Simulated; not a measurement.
An input for the program (C4S5O (Pc)):

```yaml
crystal:
  lattice:
    - [3.9638, 0.0, 0.0]
    - [0.0, 11.0211, 0.0]
    - [-2.2503537532, 0.0, 8.5408209769]
  atoms:
    - { symbol: C, position: [0.9954444397, 0.1796739709, 0.3639247569] }
    - { symbol: C, position: [0.9954444397, 0.8203260291, 0.8639247569] }
    - { symbol: C, position: [0.4303161322, 0.201707041, 0.6372972353] }
    - { symbol: C, position: [0.4303161322, 0.798292959, 0.1372972353] }
    - { symbol: C, position: [0.7934383888, 0.3409955639, 0.8579692616] }
    - { symbol: C, position: [0.7934383888, 0.6590044361, 0.3579692616] }
    - { symbol: C, position: [0.3676703384, 0.3173331213, 0.5811982461] }
    - { symbol: C, position: [0.3676703384, 0.6826668787, 0.0811982461] }
    - { symbol: S, position: [0.7175656305, 0.1290236316, 0.2041229421] }
    - { symbol: S, position: [0.7175656305, 0.8709763684, 0.7041229421] }
    - { symbol: S, position: [0.2162793335, 0.0863359043, 0.5167550488] }
    - { symbol: S, position: [0.2162793335, 0.9136640957, 0.0167550488] }
    - { symbol: S, position: [0.7019628428, 0.181898402, 0.8234195846] }
    - { symbol: S, position: [0.7019628428, 0.818101598, 0.3234195846] }
    - { symbol: S, position: [0.0945683707, 0.3332646569, 0.3947420537] }
    - { symbol: S, position: [0.0945683707, 0.6667353431, 0.8947420537] }
    - { symbol: S, position: [0.5678526524, 0.4359530879, 0.6984529155] }
    - { symbol: S, position: [0.5678526524, 0.5640469121, 0.1984529155] }
    - { symbol: O, position: [-0.010268129, 0.3802644671, 0.9759479553] }
    - { symbol: O, position: [-0.010268129, 0.6197355329, 0.4759479553] }
kpoints:
  mp_grid: { grid: [6, 2, 4] }
  band_path:
    path:
      - [0.0, 0.0, 0.0]
      - [0.0, 0.5, 0.0]
      - [0.0, 0.5, 0.5]
      - [0.0, 0.0, 0.5]
      - [0.0, 0.0, 0.0]
      - [-0.5, 0.0, 0.5]
      - [-0.5, 0.5, 0.5]
      - [0.0, 0.5, 0.0]
      - [-0.5, 0.5, 0.0]
      - [-0.5, 0.0, 0.0]
      - [0.0, 0.0, 0.0]
    npoints: 10
hamiltonian:
  xc: pbe
  pseudopotentials: { kind: paw, paw: { folder: soft_1 } }
scf:
  occupations: { method: fermi_dirac, width: 0.02 }
  n_extra_bands: 10
output:
  eigenvalues: true
  forces: true
  stress: true
  write_density: true
  write_potential: true
  elf: true
  volumetric_format: npy
```

```sh
dft run input.yaml --threads 2 --pin off --max-ram 92160MiB --backend cuda --events-out ev --progress --plain --runs-dir out --devices 1 --max-vram 13GiB
```

Question: Estimate wall time and host memory on 1 × NVIDIA H100 80GB HBM3 (shared by 6 runs) with 2 threads of AMD EPYC 7R13 (Zen 3), shared host.

It took 21 s; on shared hardware allow 11 s to 42 s. Peak host memory was 1.3 GiB. The sizes that set the cost: 7335 plane waves a state, 28 irreducible k points and 12 SCF cycles.

[Paths, hosts, dates, memory and timing lines, banners, echoed tables and standing remarks are left out of the program output.]

[Logs are printed without paths, hosts, clocks, repeated set-up lines and the standing remarks that a program may print on its own settings, such as how far it seeks lower states.]

[Runs of the session that timed out or met a known fault of the program may be left out.]

[Cells called generated may have been cut or substituted from an entry of the Crystallography Open Database or the Materials Project.]

[Hosts, paths, dates, database ids (printed as entryN), source tags and the programs' standing remarks are cut or masked in the printed files.]
